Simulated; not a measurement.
# What other settings do to the phonons of CmAs (Fm-3m), part 2 of 2

Which inputs matter for the phonons of CmAs (Fm-3m), and which break the run?

DFT PBEsol, scalar-relativistic, plane waves, PAW.

So far, highest frequency on the path or at a solved wavevector (cm⁻¹): step 3 (response at finite wavevector) 174.

In doubt: an open 5f shell, unless half filled, can sit in one of many states, so energies may not be the lowest and differences between runs may mislead.

## (4) Test: SCF threshold 1e-05 eV

The change under test: SCF threshold 1e-05 eV. Left out, the threshold of a response run is 1e-10 eV or tighter, since second derivatives need a tighter ground state than energies do; the typed value is looser. Against the base run the input also has a 2×2×2 q mesh and a cap on SCF iterations.

The input, input.yaml:

```yaml
crystal:
  lattice:
    - [0.0, 2.9505, 2.9505]
    - [2.9505, 0.0, 2.9505]
    - [2.9505, 2.9505, 0.0]
  atoms:
    - { symbol: Cm, position: [0.5, 0.5, 0.5], spin: 7.36 }
    - { symbol: As, position: [0.0, 0.0, 0.0] }
kpoints:
  mp_grid: { grid: [12, 12, 12] }
hamiltonian:
  xc: pbesol
scf:
  occupations: { method: gaussian, width: 0.15 }
  max_iter: 50
  convergence: { dr2_threshold: 1.0e-05 }
output:
  eigenvalues: true
  populations: true
magnetization:
  spin_polarized: true
phonons:
  method: dfpt
  qmesh: [2, 2, 2]
  temperatures: { t_max: 400, t_step: 50 }
  qpath:
    path:
      - [[0.0, 0.0, 0.0], [0.5, 0.0, 0.5], [0.625, 0.25, 0.625]]
      - [[0.375, 0.375, 0.75], [0.0, 0.0, 0.0], [0.5, 0.5, 0.5], [0.5, 0.25, 0.75], [0.5, 0.0, 0.5]]
    npoints: 10
```

Command:

```bash
dft run input.yaml --threads 4 --pin off --max-ram 16384MiB --backend cpu --events-out ev --progress --plain --runs-dir out
```

Numbers of over 12 decimals in the logs are rounded to 6 here.

Log:

```text
[...]
Crystal: 2 atoms, lattice volume = 51.371 Å³
Basis set: ecut = 420 eV, 965 PW (Γ), exchange–correlation on 60×60×60 points (8 copies of the dense FFT grid, shifted against one another)
Bands: 25, of which v1, the nominal top of the filled ones, is band 17 counted from 1 (16 counted from 0)
Symmetry: 48 space group operations
[...]
k-points: 72 of 1728
[...]
Starting moments: Σ|m| = 7.36 μB on 1 of 2 sites
[...]
SCF 1 converged in 9 iterations: F = -20809.462751 eV  dr2 = 4.84e-6
[...]
SCF iter   2: F=-20809.462754 eV  HF=-20809.462755 eV  |F-HF|=9.48e-7  |Δ(HF+E_count)|=   1.86e-6  Δρ=3.37e-5 (↑1.31e-5 ↓3.37e-5)  dr2=1.38e-6  dr2_m=6.88e-8  M=6.959 μB ∫|m|=7.131 μB  ethr=3.83e-9  ⟨swp⟩=7.1  Hψ=21997  notcnv=0
SCF 2 converged in 2 iterations: F = -20809.462754 eV  dr2 = 1.38e-6
[...]
SCF iter   2: F=-20809.462754 eV  HF=-20809.462755 eV  |F-HF|=3.78e-7  |Δ(HF+E_count)|=   1.35e-7  Δρ=2.24e-5 (↑8.53e-6 ↓2.24e-5)  dr2=5.88e-7  dr2_m=4.20e-8  M=6.959 μB ∫|m|=7.131 μB  ethr=4.18e-9  ⟨swp⟩=3.6  Hψ=9507  notcnv=0
SCF 3 converged in 2 iterations: F = -20809.462754 eV  dr2 = 5.88e-7
[...]
SCF converged after 2 iterations
Magnetization: 6.9589 μB (19.9795 up, 13.0205 down)
Absolute magnetization: 7.1277 μB (∫|ρ↑−ρ↓|, with the PAW one-centre terms)
[...]
Per-site moments (μB) at R_I (Å): [(6.688865, 1.217081), (-0.080614, 1.217081)]
Free energy (F): -20809.462754 eV
[...]
Internal energy: -20809.458512 eV  (E = F + TS)
E sigma→0 (E₀):  -20809.460633 eV
Entropy (-TS):   -0.004242 eV (-2.121 meV/atom)
Fermi energy:    12.955778 eV
[...]
--- Band table (eV; the first three rows and the last of 144) ---
  k-point 0 ↑: bands = [... 13 lower, 10.0879, 10.3146, 10.3146, 10.3146, 13.9925, 13.9925, 13.9925, 14.0658, ... 4 higher]
  k-point 1 ↑: bands = [... 13 lower, 10.0937, 10.3001, 10.3001, 10.3151, 12.9806, 13.3330, 13.3330, 14.2388, ... 4 higher]
  k-point 2 ↑: bands = [... 13 lower, 10.1099, 10.2636, 10.2636, 10.3165, 11.8639, 12.5066, 12.5066, 14.5777, ... 4 higher]
  k-point 71 ↓: bands = [... 13 lower, 13.7093, 13.7093, 13.9508, 13.9508, 14.0454, 14.0954, 14.2564, 16.7962, ... 4 higher]
[...]
ASR residual: 5.047e-2 → 0.000e0 eV/Å²; symmetrization residual: 1.150e-7 eV/Å²
  ASR residual per site (eV/Å²): 5.05e-2 2.44e-2
  Γ frequencies (cm⁻¹): 0.00 0.00 0.00 141.65 141.65 141.65
--- Phonons (arbitrary-q DFPT): 3 irreducible q on the 2×2×2 mesh ---
[...]
interpolated dispersion: 62 rows × 6 modes
[...]
--- Löwdin populations: 2 sites ---
  site symbol       q [e]    m [muB]
     0     Cm     17.7586     7.0969
     1     As     15.2077    -0.1462
  spilling = 0.001023 (of n_electrons = 33.000000)
```

It took 2.3 min on 4 threads of Arm Neoverse V2, shared host; peak memory 3.1 GiB.

Numbers from this step:

| Item | Value |
| --- | --- |
| site moments | 6.689, -0.08061 μB |
| sum-rule residual before enforcement | 0.05047 eV/Å² |
| highest frequency on the path or at a solved wavevector | 169.3 cm⁻¹ |
| mean frequency | 112.3 cm⁻¹ |
| Debye temperature (second moment) | 221 K |
| logarithmic mean frequency | 104.3 cm⁻¹ |
| lowest mode on the q mesh (acoustic modes at Γ apart) | 60.72 cm⁻¹ |
| zero-point energy per atom | 20.88 meV |
| heat capacity at 300 K | 24.28 J/(mol atoms K) |
| vibrational entropy at 300 K | 42.55 J/(mol atoms K) |
| edges of the widest gap between branches, on path and mesh | 117.3, 138.8 cm⁻¹ |

Frequencies (cm⁻¹) solved at each irreducible wavevector; negative means imaginary. Frequencies by wavevector, by row:

```tsv
q in reciprocal lattice units	star	mode 1	mode 2	mode 3	mode 4	mode 5	mode 6
0 0 0	1	0	0	0	141.7	141.7	141.7
0 0 -0.5	4	74	74	117.3	144.8	144.8	169.3
0 -0.5 -0.5	3	60.7	60.7	78.5	144.7	144.7	156.5
```

Patterns of degenerate modes are one choice out of their space. Modes at Γ, with each element's share of the kinetic energy:

```tsv
mode	frequency (cm⁻¹)	symmetry	Cm %	As %
1	0.0	acoustic	77	23
2	0.0	acoustic	77	23
3	0.0	acoustic	77	23
4	141.7	T1u	23	77
5	141.7	T1u	23	77
6	141.7	T1u	23	77
```

With SCF threshold 1e-05 eV the modes at Γ move by less than 0.1 cm⁻¹.

## (5) Test: listed wavevectors

The change under test: listed wavevectors. Wavevectors can be solved one by one, with no interpolation.

input.yaml, the sections that differ from step 4:

```yaml
scf:
  occupations: { method: gaussian, width: 0.15 }
phonons:
  method: dfpt
  qpoints: [[0.5, 0, 0], [0.5, 0.5, 0], [0.25, 0, 0]]
# crystal, kpoints, hamiltonian, output, magnetization: as in step 4
```

Log:

```text
[...]
Crystal: 2 atoms, lattice volume = 51.371 Å³
Basis set: ecut = 420 eV, 965 PW (Γ), exchange–correlation on 60×60×60 points (8 copies of the dense FFT grid, shifted against one another)
Bands: 25, of which v1, the nominal top of the filled ones, is band 17 counted from 1 (16 counted from 0)
Symmetry: 48 space group operations
[...]
k-points: 72 of 1728
[...]
Starting moments: Σ|m| = 7.36 μB on 1 of 2 sites
[...]
SCF 1 converged in 12 iterations: F = -20809.462754 eV  dr2 = 1.12e-9
[...]
SCF iter   6: F=-20809.462754 eV  HF=-20809.462754 eV  |F-HF|=3.64e-12  |Δ(HF+E_count)|=  7.28e-12  Δρ=1.47e-8 (↑1.11e-8 ↓1.47e-8)  dr2=2.62e-13  dr2_m=5.17e-15  M=6.959 μB ∫|m|=7.131 μB  ethr=1.00e-12  ⟨swp⟩=3.0  Hψ=12438  notcnv=0
SCF 2 converged in 6 iterations: F = -20809.462754 eV  dr2 = 2.62e-13
[...]
SCF converged after 6 iterations
Magnetization: 6.9590 μB (19.9795 up, 13.0205 down)
Absolute magnetization: 7.1277 μB (∫|ρ↑−ρ↓|, with the PAW one-centre terms)
[...]
Per-site moments (μB) at R_I (Å): [(6.688880, 1.217081), (-0.080632, 1.217081)]
Free energy (F): -20809.462754 eV
[...]
Internal energy: -20809.458515 eV  (E = F + TS)
E sigma→0 (E₀):  -20809.460635 eV
Entropy (-TS):   -0.004239 eV (-2.120 meV/atom)
Fermi energy:    12.955961 eV
[...]
--- Band table (eV; the first three rows and the last of 144) ---
  k-point 0 ↑: bands = [... 13 lower, 10.0891, 10.3158, 10.3158, 10.3158, 13.9927, 13.9927, 13.9927, 14.0658, ... 4 higher]
  k-point 1 ↑: bands = [... 13 lower, 10.0949, 10.3013, 10.3013, 10.3164, 12.9807, 13.3331, 13.3331, 14.2389, ... 4 higher]
  k-point 2 ↑: bands = [... 13 lower, 10.1111, 10.2649, 10.2649, 10.3178, 11.8642, 12.5068, 12.5068, 14.5779, ... 4 higher]
  k-point 71 ↓: bands = [... 13 lower, 13.7102, 13.7102, 13.9518, 13.9518, 14.0465, 14.0965, 14.2574, 16.7965, ... 4 higher]
[...]
ASR residual: 2.442e-5 → 0.000e0 eV/Å²; symmetrization residual: 5.210e-6 eV/Å²
  ASR residual per site (eV/Å²): 2.44e-5 5.81e-6
  Γ frequencies (cm⁻¹): 0.00 0.00 0.00 141.65 141.65 141.65
[...]
--- Phonons (arbitrary-q DFPT): 3 explicit q-points ---
  q = [0.5, 0, 0] (2 solved perturbations on 476 of 1728 k-point pairs; hermiticity 1.22e-13, symmetrization 6.69e-13): 73.97 73.97 117.29 144.82 144.82 169.28
  q = [0.5, 0.5, 0] (4 solved perturbations in 886 linear systems a pass and spin channel, the states on 280 of 1728 k-point pairs; hermiticity 1.16e-6, symmetrization 2.66e-12): 60.72 60.72 78.55 144.68 144.68 156.51
[...]
--- Löwdin populations: 2 sites ---
  site symbol       q [e]    m [muB]
     0     Cm     17.7583     7.0970
     1     As     15.2079    -0.1462
  spilling = 0.001023 (of n_electrons = 33.000000)
```

It took 3.8 min on 4 threads; peak memory 5.4 GiB; 15 min of CPU time.

This step gave:

* site moments: 6.689, -0.08063 μB
* sum-rule residual before enforcement: 2.44e-5 eV/Å²

Frequencies (cm⁻¹) solved at each listed wavevector; negative means imaginary. Points related by symmetry give equal rows. Frequencies by wavevector, by row:

```tsv
q in reciprocal lattice units	mode 1	mode 2	mode 3	mode 4	mode 5	mode 6
0.5 0 0	74	74	117.3	144.8	144.8	169.3
0.5 0.5 0	60.7	60.7	78.5	144.7	144.7	156.5
0.25 0 0	52.4	52.4	74.6	143.5	143.5	170.3
```

Patterns of degenerate modes are one choice out of their space. Modes at Γ, with each element's share of the kinetic energy:

```tsv
mode	frequency (cm⁻¹)	symmetry	Cm %	As %
1	0.0	acoustic	77	23
2	0.0	acoustic	77	23
3	0.0	acoustic	77	23
4	141.7	T1u	23	77
5	141.7	T1u	23	77
6	141.7	T1u	23	77
```

Solved one by one, the lowest modes are 74.0 cm⁻¹ at q = (0.5, 0, 0), 60.7 cm⁻¹ at q = (0.5, 0.5, 0) and 52.4 cm⁻¹ at q = (0.25, 0, 0).

## (6) Test: a typed displacement of 0.08 Å

The change under test: a typed displacement of 0.08 Å. A short step drowns in force noise and a long one picks up anharmonic terms. Against the base run the input also has finite displacements, to which this key belongs, in place of linear response, in a 2×2×2 supercell.

input.yaml, the sections that differ from step 5:

```yaml
output:
  eigenvalues: true
phonons:
  method: fd
  supercell: [2, 2, 2]
  temperatures: { t_max: 400, t_step: 50 }
  qpath:
    path:
      - [[0.0, 0.0, 0.0], [0.5, 0.0, 0.5], [0.625, 0.25, 0.625]]
      - [[0.375, 0.375, 0.75], [0.0, 0.0, 0.0], [0.5, 0.5, 0.5], [0.5, 0.25, 0.75], [0.5, 0.0, 0.5]]
    npoints: 10
  amplitude: 0.08
# crystal, kpoints, hamiltonian, scf, magnetization: as in step 5
```

Log:

```text
Engine: dft, aarch64-unknown-linux-gnu
Pseudopotentials: kind: paw
Pseudopotential: Cm, paw, valence charge 18, recommended cutoff 420 eV (normal), Cm.paw
Pseudopotential: As, paw, valence charge 15, recommended cutoff 420 eV (normal), As.paw
Functional definition: PBEsol
  exchange = pbesol_x
  correlation = pbesol_c
Crystal: 2 atoms, lattice volume = 51.371 Å³
Basis set: ecut = 420 eV, 965 PW (Γ), exchange–correlation on 60×60×60 points (8 copies of the dense FFT grid, shifted against one another)
Bands: 25, of which v1, the nominal top of the filled ones, is band 17 counted from 1 (16 counted from 0)
Symmetry: 48 space group operations
Space group: Fm-3m (ITA 225), of the structure as read, at distance tolerance 3.7e-5 Å
Magnetic group: BNS 225.116 (UNI 1618), of the structure as read, at distance tolerance 3.7e-5 Å
k-points: 72 of 1728
Non-local potential: Cm, projectors of the file, l = 0: 3, l = 1: 2, l = 2: 2, l = 3: 3
Non-local potential: As, projectors of the file, l = 0: 2, l = 1: 2, l = 2: 3, l = 3: 1
PAW form: soft (Blöchl's): semilocal exchange-correlation on the pseudo side does not see the compensation charge
PAW frozen core: Cm, regenerated for the run's functional, and the local potential with it (the file was generated under x = pbe(κ = 0.804, μ = 0.219515), c = pbe(β = 0.066725))
PAW frozen core: As, regenerated for the run's functional, and the local potential with it (the file was generated under x = pbe(κ = 0.804, μ = 0.219515), c = pbe(β = 0.066725))
PAW one-centre angular grid: Cm, 590 points (default); XC on 64 Gauss nodes
PAW one-centre angular grid: As, 590 points (default); XC on 64 Gauss nodes
Initial density: superposition of atomic densities (chi_scale 0.1, normalization cell, long waves kept (reshape's long-wave potential 0.00 eV rms))
Starting moments: Σ|m| = 7.36 μB on 1 of 2 sites
Initial wavefunctions: pseudopotential atomic-orbital guess
Functional: x = pbesol(κ = 0.804, μ = 0.123457), c = pbesol(β = 0.046)
SCF 1 converged in 12 iterations: F = -20809.462754 eV  dr2 = 1.12e-9
[...]
a single point of the input's cell can leave the moments in the input for a lower state (scf.lower_state_search): this run first made a single point of its cell. This run's own SCFs start from the density of the state that the single point found, with the moments in the input. The single point stayed on the moments in the input.
[...]
Bands: 183, of which v1, the nominal top of the filled ones, is band 132 counted from 1 (131 counted from 0)
Symmetry: 384 space group operations
k-points: 16 of 216
[...]
Starting moments: Σ|m| = 58.88 μB on 8 of 16 sites; this step starts from the density that it was given
[...]
spin=Collinear: Kerker preconditioning applied to the charge; magnetization (m = ρ↑ − ρ↓) channel mixes plain (no charge-response kernel on spin).
[...]
SCF 2 converged in 2 iterations: F = -166475.702035 eV  dr2 = 7.62e-11
[...]
Starting moments: Σ|m| = 7.36 μB on 1 of 2 sites; this step starts from the density that it was given
[...]
eigensolver tolerance schedule: the retry pair's looser diagonalisation over-reported the residual by 172690.56 of it (diagonalisation noise at an unbounded share of the residual, at the tolerance the schedule requests for it); recorded, not acted on — ethr = c·dr2/N_el stays at c = 1.0e-1
[...]
spin=Collinear: Kerker preconditioning applied to the charge; magnetization (m = ρ↑ − ρ↓) channel mixes plain (no charge-response kernel on spin).
[...]
SCF 3 converged in 2 iterations: F = -20809.462754 eV  dr2 = 4.38e-12
phonons: the bands overlap, so this run is a metal and interpolates without the dipole-dipole term. If the crystal is really an insulator or semiconductor, its LO-TO splitting is missing
Symmetry: 8 space group operations
k-points: 30 of 216 (time reversal used)
[...]
spin=Collinear: Kerker preconditioning applied to the charge; magnetization (m = ρ↑ − ρ↓) channel mixes plain (no charge-response kernel on spin).
[...]
SCF 4 converged in 12 iterations: F = -166475.683341 eV  dr2 = 2.10e-11
[...]
spin=Collinear: Kerker preconditioning applied to the charge; magnetization (m = ρ↑ − ρ↓) channel mixes plain (no charge-response kernel on spin).
[...]
SCF 5 converged in 13 iterations: F = -166475.680624 eV  dr2 = 2.37e-11
[...]
the harmonic batch is solved at displacements of 0.04 Å and a dr2 threshold of 1.0e-9 eV too, to whose constants those of the typed 0.08 Å and 1.0e-9 eV are held (scf.occupations.method, Limitations)
[...]
spin=Collinear: Kerker preconditioning applied to the charge; magnetization (m = ρ↑ − ρ↓) channel mixes plain (no charge-response kernel on spin).
[...]
SCF 6 converged in 2 iterations: F = -166475.702035 eV  dr2 = 7.62e-11
[...]
spin=Collinear: Kerker preconditioning applied to the charge; magnetization (m = ρ↑ − ρ↓) channel mixes plain (no charge-response kernel on spin).
[...]
SCF 7 converged in 10 iterations: F = -166475.697385 eV  dr2 = 7.37e-11
```

Wall time 8.5 min (4 threads); peak memory 4.5 GiB.

The run was cut off at the time limit after its SCF cycle had converged; no result of it is taken.

The program's message: “Warning: RAYON”

## (7) Outcome

| Quantity | Value |
| --- | --- |
| highest optical mode at the zone centre (no LO-TO term), base | 142 cm⁻¹ |
| lowest optical zone-centre mode, base | 142 cm⁻¹ |
| highest optical mode at the zone centre (no LO-TO term), SCF threshold 1e-05 eV | 142 cm⁻¹ |
| lowest optical zone-centre mode, SCF threshold 1e-05 eV | 142 cm⁻¹ |
| highest optical mode at the zone centre (no LO-TO term), listed wavevectors | 142 cm⁻¹ |
| lowest optical zone-centre mode, listed wavevectors | 142 cm⁻¹ |

What this shows: With SCF threshold 1e-05 eV the modes at Γ move by less than 0.1 cm⁻¹. Solved one by one, the lowest modes are 74.0 cm⁻¹ at q = (0.5, 0, 0), 60.7 cm⁻¹ at q = (0.5, 0.5, 0) and 52.4 cm⁻¹ at q = (0.25, 0, 0). With a typed displacement of 0.08 Å the run was stopped at its time limit after 510 s, which says nothing on the setting. The ferromagnetic order comes from parallel starting moments and need not be the ground state. The volume was held at that of the database entry and not relaxed, so the modes belong to a cell under -2.86 GPa at this level. The magnetic start carried on was not the lowest tried: another (antiferromagnetic, q = (0.5, 0.5, 0)) ended 0.5 meV/atom lower in single points. With no gap, or one that is small against the smearing, the frequencies hang on the k mesh and the smearing, most of all near Kohn anomalies. Spin-orbit coupling is left out, which can matter for the heavy elements here. These are harmonic frequencies at zero temperature: anharmonic shifts, linewidths and thermal expansion are left out.

[Logs are printed without paths, hosts, clocks, repeated set-up lines and the standing remarks that a program may print on its own settings, such as how far it seeks lower states.]

[Hosts, paths, dates, database ids (printed as entryN), source tags and the programs' standing remarks are cut or masked in the printed files.]
